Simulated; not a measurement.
# Ba_Zn in ZnO (P6_3mc), charge 0, part 2 of 2

How does the lattice of ZnO (P6_3mc) respond to Ba_Zn at charge 0, and which states lie at the filling edge? The model is a cell of 72 host atoms with 1 Zn taken out and 1 Ba put in.

Plane-wave PAW DFT, r2SCAN; relaxation and single points of a defect supercell.

So far: The structure; Relaxation, r2SCAN.

## (3) Levels and charges at this geometry

Level of this step: plane-wave PAW DFT, r2SCAN; single point of a neutral defect supercell on the structure relaxed with r2SCAN; PAW set soft_1.

Defect states can disperse in a cell of this size, so the energy is taken again at a 2×2×2 shifted mesh, on the relaxed structure. This run also reports how far each state near the gap is spread.

The sampling is now a 2×2×2 shifted mesh.

The input, q0.point/input.yaml:

```yaml
crystal:
  checkpoint: "../q0.relax.run"
  host: checkpoint
basis:
  ecutwfc: 500
  xc_grid: 2
hamiltonian:
  xc: r2scan
  pseudopotentials: { kind: paw, paw: { folder: soft_1 } }
kpoints:
  mp_grid: { grid: [2, 2, 2], shift: [0.5, 0.5, 0.5] }
scf:
  occupations: { method: fermi_dirac, width: 0.01 }
  max_iter: 100
output:
  forces: true
  eigenvalues: true
  charged_corrections:
    epsilon: [5.3, 5.3, 5.34]
    static_epsilon: [10.07, 10.07, 10.93]
    defect_position: [0.444444, 0.555556, 0.500209]
  eigenstates: { localisation: true }
  populations: true
  band_densities: [{ bands: [v1, v1] }, { bands: [c1, c1] }]
  write_density: true
  write_potential: true
  volumetric_format: npy
checkpoint:
  read: "../q0.relax.run"
  write: "../q0.point.run"
  compress: false
  write_wavefunctions: false
  write_every: 100000
```

The run is started by

```sh
dft run input.yaml --threads 4 --pin off --max-ram 15073MiB --backend cpu --events-out ev --progress --plain --runs-dir out
```

Numbers of over 12 decimals in the logs are rounded to 6 here.

The log of the run:

```text
[...]
crystal.checkpoint: the structure is that of <dir>, a `relax` run, at its step 8: its result, under r2scan at a charge of 0 e; 72 atoms read, 0 with a starting moment; crystal.structure_sha256 for this input is
[...]
Crystal: 72 atoms, lattice volume = 850.248 Å³
Basis set: ecut = 500 eV, 21561 PW (Γ), exchange–correlation on 144×144×160 points (8 copies of the dense FFT grid, shifted against one another)
Bands: 395, of which v1, the nominal top of the filled ones, is band 323 counted from 1 (322 counted from 0)
Symmetry: 1 space group operations
[...]
k-points: 4 of 8 (time reversal used)
[...]
Stability of the state it starts from, as read at its close in the unpolarized treatment: not read negative (Ritz values of 1 − χ₀K, real part plus size of imaginary part, from 1.1 to 1.6, by its mixing steps under no symmetry)
[...]
SCF iter   7: F=-142857.209375 eV  HF=-142857.209375 eV  |F-HF|=1.96e-8  |Δ(HF+E_count)|=   4.69e-9  Δρ=2.73e-6  dr2=6.46e-8  dr2_τ=3.86e-9  ethr=1.55e-11  ⟨swp⟩=8.5  Hψ=11007  notcnv=0
SCF 1 converged in 7 iterations: F = -142857.209375 eV  dr2 = 6.46e-8
[...]
SCF converged after 7 iterations
Free energy (F): -142857.209375 eV
[...]
Internal energy: -142857.209375 eV  (E = F + TS)
E sigma→0 (E₀):  -142857.209375 eV
Fermi energy:    8.270234 eV
[...]
--- Forces (eV/Å), atoms counted from 1 ---
  atom   1  Zn    -0.01056094     0.00366633     0.00643239
  atom   2  Zn     0.00678523    -0.00651149     0.00922352
  [... 3 atoms left out ...]
  atom   6  Zn     0.00982223     0.01300833     0.00672902
  [... 4 atoms left out ...]
  atom  11  O      0.02079052    -0.01538034     0.01259040
  [... 2 atoms left out ...]
  atom  14  Zn     0.00179835    -0.00285952     0.01311828
  [... 15 atoms left out ...]
  atom  30  Zn     0.01070897    -0.00776909     0.01372687
  [... 4 atoms left out ...]
  atom  35  O      0.01643772    -0.00748233    -0.02105885
  atom  36  O     -0.00406173     0.00117416    -0.00178787
  [... 1 atom left out ...]
  atom  38  Ba    -0.03904777     0.02230488    -0.03726544
  [... 1 atom left out ...]
  atom  40  O     -0.00014346    -0.00110092     0.02740573
  [... 2 atoms left out ...]
  atom  43  O      0.02468632    -0.01458276     0.00966748
  [... 26 atoms left out ...]
  atom  70  Zn    -0.00362566    -0.01261618     0.00774506
  [... 2 atoms left out ...]
  max |Σ_I F_I| component: 4.71e-3 eV/Å
--- Band table (eV) ---
[...]
[... further k-points left out ...]
--- Löwdin populations: 72 sites ---
  site symbol       q [e]
     0     Zn     10.5154
     1     Zn     10.5147
  [... 3 atoms left out ...]
     5     Zn     10.5167
  [... 4 atoms left out ...]
    10      O      7.3427
  [... 2 atoms left out ...]
    13     Zn     10.5162
  [... 15 atoms left out ...]
    29     Zn     10.5163
  [... 4 atoms left out ...]
    34      O      7.3432
    35      O      7.3043
  [... 1 atom left out ...]
    37     Ba      8.2180
  [... 1 atom left out ...]
    39      O      7.3388
  [... 2 atoms left out ...]
    42      O      7.3426
  [... 26 atoms left out ...]
    69     Zn     10.5167
  [... 2 atoms left out ...]
  spilling = 0.009607 (of n_electrons = 646.000000)
--- Band densities, each state counted as filled ---
  window                                       electrons  max residual (eV)  cut levels
  bands: [v1, v1]                               2.000000             2.4e-9           0
  bands: [c1, c1]                               2.000000             3.7e-5           0
```

It took 2.7 min on 4 threads of Arm Neoverse V2, shared host; peak memory 7.3 GiB.

Under r2SCAN at a 2×2×2 shifted mesh the largest force component on this structure is 0.04 eV/Å.

From eigenstates.tsv, first k-point; energies on the run's zero. The participation number counts the atoms that a state is spread over, of 72; bands count from 0.

| spin | band | energy (eV) | occupation | participation | largest share on | share |
| --- | --- | --- | --- | --- | --- | --- |
| both | 317 | 6.832 | 2.00 | 50.1 | O39 | 0.05 |
| both | 318 | 6.870 | 2.00 | 44.4 | O43 | 0.06 |
| both | 319 | 6.930 | 2.00 | 32.8 | O11 | 0.09 |
| both | 320 | 6.975 | 2.00 | 37.6 | O35 | 0.09 |
| both | 321 | 7.030 | 2.00 | 29.3 | O43 | 0.10 |
| both | 322 | 7.100 | 2.00 | 42.0 | O35 | 0.05 |
| both | 323 | 9.929 | 0.00 | 69.2 | O24 | 0.02 |
| both | 324 | 10.746 | 0.00 | 57.7 | Zn29 | 0.03 |
| both | 325 | 10.884 | 0.00 | 58.0 | Zn13 | 0.03 |
| both | 326 | 11.091 | 0.00 | 67.6 | O20 | 0.02 |
| both | 327 | 11.680 | 0.00 | 57.4 | O32 | 0.03 |

Under r2SCAN at the first k-point of a 2×2×2 shifted mesh, the highest filled state is spread over 42 of 72 atoms, and the lowest empty one, 2.83 eV above it, is spread over 69 of 72 atoms.

Valence electrons by atom (Löwdin), nearest atoms first, with the excess over far atoms of the same element, which can also hold differences between inequivalent host sites (the log counts sites from 0):

```csv
atom,distance from the centre (Å),electrons,excess
Ba38,0.13,8.218,-
O11,2.36,7.343,0.023
O43,2.36,7.343,0.023
O35,2.37,7.343,0.024
O40,2.60,7.339,0.020
O36,3.21,7.304,-0.015
Zn6,3.29,10.517,0.001
Zn70,3.29,10.517,0.001
```

Smooth density of the highest filled band in the ac plane at fractional y = 0.556, through the centre, with atoms of Zn and O and Ba within 0.45 Å of it.

Ten steps, logarithmic in the rise over the least value, from '0' (0.00 × 1e-2 Å⁻³) to '9' (7.77 × 1e-2 Å⁻³), each cell a mean:
```
036730122126751122125751122
101000122100000122100000122
100000011000000011000000111
000000000000000000000000000
000000000012111000000000000
011011000146652000011010000
135552100134442000135542000
146663100010011000246653000
022221000000000000022221000
000000000121012100000000000
013331001232123100023431000
148962001222122110148973111
147740111111011122126862222
211101122100001233211001233
100001122100001122110001122
000000000000000000000000000
000000000000000000000000010
132121111133132111122132111
368774111368885211257785201
479985201479996201379996301
244453100244353100245353100
010011000010011000011001000
002320000012210000013320000
048851011037862011037962000
```
Columns run along a (9.7 Å), rows up along c (10.4 Å). Atoms in or near the plane, at fractional coordinates: Zn at (0.11, 0.00), O at (0.11, 0.19), Zn at (0.10, 0.50), O at (0.11, 0.69), Zn at (0.44, 0.00), O at (0.44, 0.19), Ba at (0.44, 0.51), O at (0.44, 0.75), Zn at (0.78, 0.00), O at (0.78, 0.19), Zn at (0.78, 0.50), O at (0.77, 0.69).

Smooth density of the lowest empty band in the ac plane at fractional y = 0.556, through the centre, with atoms of Zn and O and Ba within 0.45 Å of it.

Values in units of 1e-2 Å⁻³, 13 rows by 16 columns, each cell a mean:
```
0.1 0.3 0.2 0.1 0.1 0.1 0.2 0.2 0.1 0.1 0.1 0.1 0.3 0.2 0.1 0.1
0.2 0.3 0.3 0.2 0.1 0.1 0.1 0.1 0.1 0.1 0.1 0.2 0.3 0.3 0.1 0.1
0.2 0.1 0.1 0.3 0.3 0.1 0.6 1.4 0.2 0.2 0.3 0.2 0.1 0.1 0.3 0.4
0.1 1.7 1.4 0.1 0.2 0.1 0.5 1.0 0.2 0.2 0.2 0.4 2.2 0.7 0.2 0.3
0.1 1.0 0.8 0.1 0.2 0.1 0.0 0.0 0.1 0.2 0.2 0.2 1.3 0.5 0.2 0.3
0.3 0.1 0.2 0.3 0.2 0.1 0.2 0.2 0.1 0.1 0.2 0.2 0.1 0.2 0.3 0.3
0.1 0.3 0.2 0.2 0.1 0.0 0.1 0.1 0.1 0.1 0.1 0.1 0.4 0.2 0.1 0.1
0.1 0.2 0.1 0.1 0.1 0.0 0.0 0.1 0.1 0.1 0.1 0.1 0.2 0.2 0.1 0.1
0.2 0.1 0.1 0.1 0.2 0.1 0.1 0.1 0.1 0.2 0.1 0.1 0.1 0.2 0.2 0.2
0.1 0.3 0.2 0.1 0.3 0.2 0.2 0.4 0.1 0.2 0.2 0.1 0.3 0.2 0.2 0.3
0.2 2.0 1.2 0.1 0.2 0.1 1.1 2.3 0.3 0.2 0.2 0.3 2.2 1.0 0.1 0.1
0.1 0.2 0.2 0.1 0.2 0.1 0.1 0.2 0.1 0.2 0.2 0.1 0.2 0.1 0.2 0.2
0.2 0.3 0.2 0.2 0.1 0.2 0.2 0.3 0.2 0.2 0.1 0.2 0.3 0.2 0.2 0.2
```
Columns run along a (9.7 Å), rows up along c (10.4 Å). Atoms in or near the plane, at fractional coordinates: Zn at (0.11, 0.00), O at (0.11, 0.19), Zn at (0.10, 0.50), O at (0.11, 0.69), Zn at (0.44, 0.00), O at (0.44, 0.19), Ba at (0.44, 0.51), O at (0.44, 0.75), Zn at (0.78, 0.00), O at (0.78, 0.19), Zn at (0.78, 0.50), O at (0.77, 0.69).

Valence density in the ac plane at fractional y = 0.556, through the centre, with atoms of Zn and O and Ba within 0.45 Å of it. It is the smooth field of the valence electrons, not physical close to the nuclei.

Ten steps, logarithmic in the rise over the least value, from '_' (0 e/Å³) to '@' (30 e/Å³), each cell a mean:
```
..==##%%++..........--##%%**::........--**%%**::......
....::::..........__..----::............::--::........
__________________________________________________..__
______________________......__________________________
__________________..::====--..________________________
....::--::..........--****++::..........::--::........
..--++**++::..____..--++**==::..____..--++**==::......
..--****++::..______..----::..______..==****++::..____
__::====--..__________......________..::====--..______
__..::::..________..::----::..________..::::..________
__::++++--..______::----------..______::==++--..______
..++@@@@**::____..::--::::----..____..--##@@##--..____
..==%%%%++..______::--------::..____..--**%%**::......
....----::....____..::----::..______....::--::........
______________________....____________________________
______________________________________________________
______________________________________________________
....::::::............----::..__....__..::--::........
..--++**==::........--++**==::........--++**==::......
..==****++::..____..--****++::..____..--****++--..____
..::====--..________::====--..________::====--..______
__..::::..__________....::..__________..::::....______
__::++++--..________::====--..________::==++--..______
..++@@@@**::..____..--%%@@**::..____..--%%@@##--..____
```
Columns run along a (9.7 Å), rows up along c (10.4 Å). Atoms in or near the plane, at fractional coordinates: Zn at (0.11, 0.00), O at (0.11, 0.19), Zn at (0.10, 0.50), O at (0.11, 0.69), Zn at (0.44, 0.00), O at (0.44, 0.19), Ba at (0.44, 0.51), O at (0.44, 0.75), Zn at (0.78, 0.00), O at (0.78, 0.19), Zn at (0.78, 0.50), O at (0.77, 0.69).

From the caveats of place-levels on the r2SCAN run of this state at a 2×2×2 shifted mesh, each cut to its opening words:

- charge 0: its displacements don't fall off away from the defect: farther atoms stand 0.047 Å off the host's places

## (4) Outcome

```yaml
charge: 0
total_moment: none, the run has no spin polarisation
energy_gained_in_the_first_finished_relaxation_of_this_state_as_set_up: 8.23 eV, from the randomly displaced start
largest_displacement_from_the_ideal_sites: 0.62 Å
neighbours_of_ba38: O 2.41, O 2.41, O 2.41, O 2.47, Zn 3.29, Zn 3.29, Zn 3.29, Zn 3.29, Zn 3.29, Zn 3.29, Zn 3.29, Zn 3.30, Zn 3.30, O 3.34 Å
move_of_ba38_off_its_site: 0.13 Å
highest_filled_state_at_the_first_k_point: spread over 42 of 72 atoms
lowest_empty_state_at_the_first_k_point: 2.83 eV above it, spread over 69 of 72 atoms
```

What this shows: At charge 0 the cell relaxes by 8.23 eV from its start (a figure that depends in part on that start) in its first finished relaxation; after the last one (r2SCAN) atoms stand up to 0.62 Å from the ideal sites; at the first k-point the highest filled state is spread over 42 of 72 atoms and the lowest empty one lies 2.83 eV above it. place-levels (r2SCAN) holds charge 0 at 0 μB, and puts (+1/0) at 0.00 eV (with band filling) and (0/−1) at 1.26 eV (with band filling) above the valence top, with a gap of 1.23 eV. The energy fell by 8.235 eV from the randomly displaced start; against the sites as typed, O40 ends farthest off, by 0.62 Å. Keep in mind: r2SCAN makes the gap too small and tends to spread out bound carriers; spin–orbit coupling, which can matter with heavy atoms, is left out.

[Logs are printed without paths, hosts, clocks, repeated set-up lines and the standing remarks that a program may print on its own settings, such as how far it seeks lower states.]

[Hosts, paths, dates, database ids (printed as entryN), source tags and the programs' standing remarks are cut or masked in the printed files.]

[A defect's name tells the site on which it was built; relaxed atoms can leave that site.]

[For some hosts the program warned that the k-mesh of the response run may be too coarse for force constants and the static dielectric constant; such warnings are not shown here.]
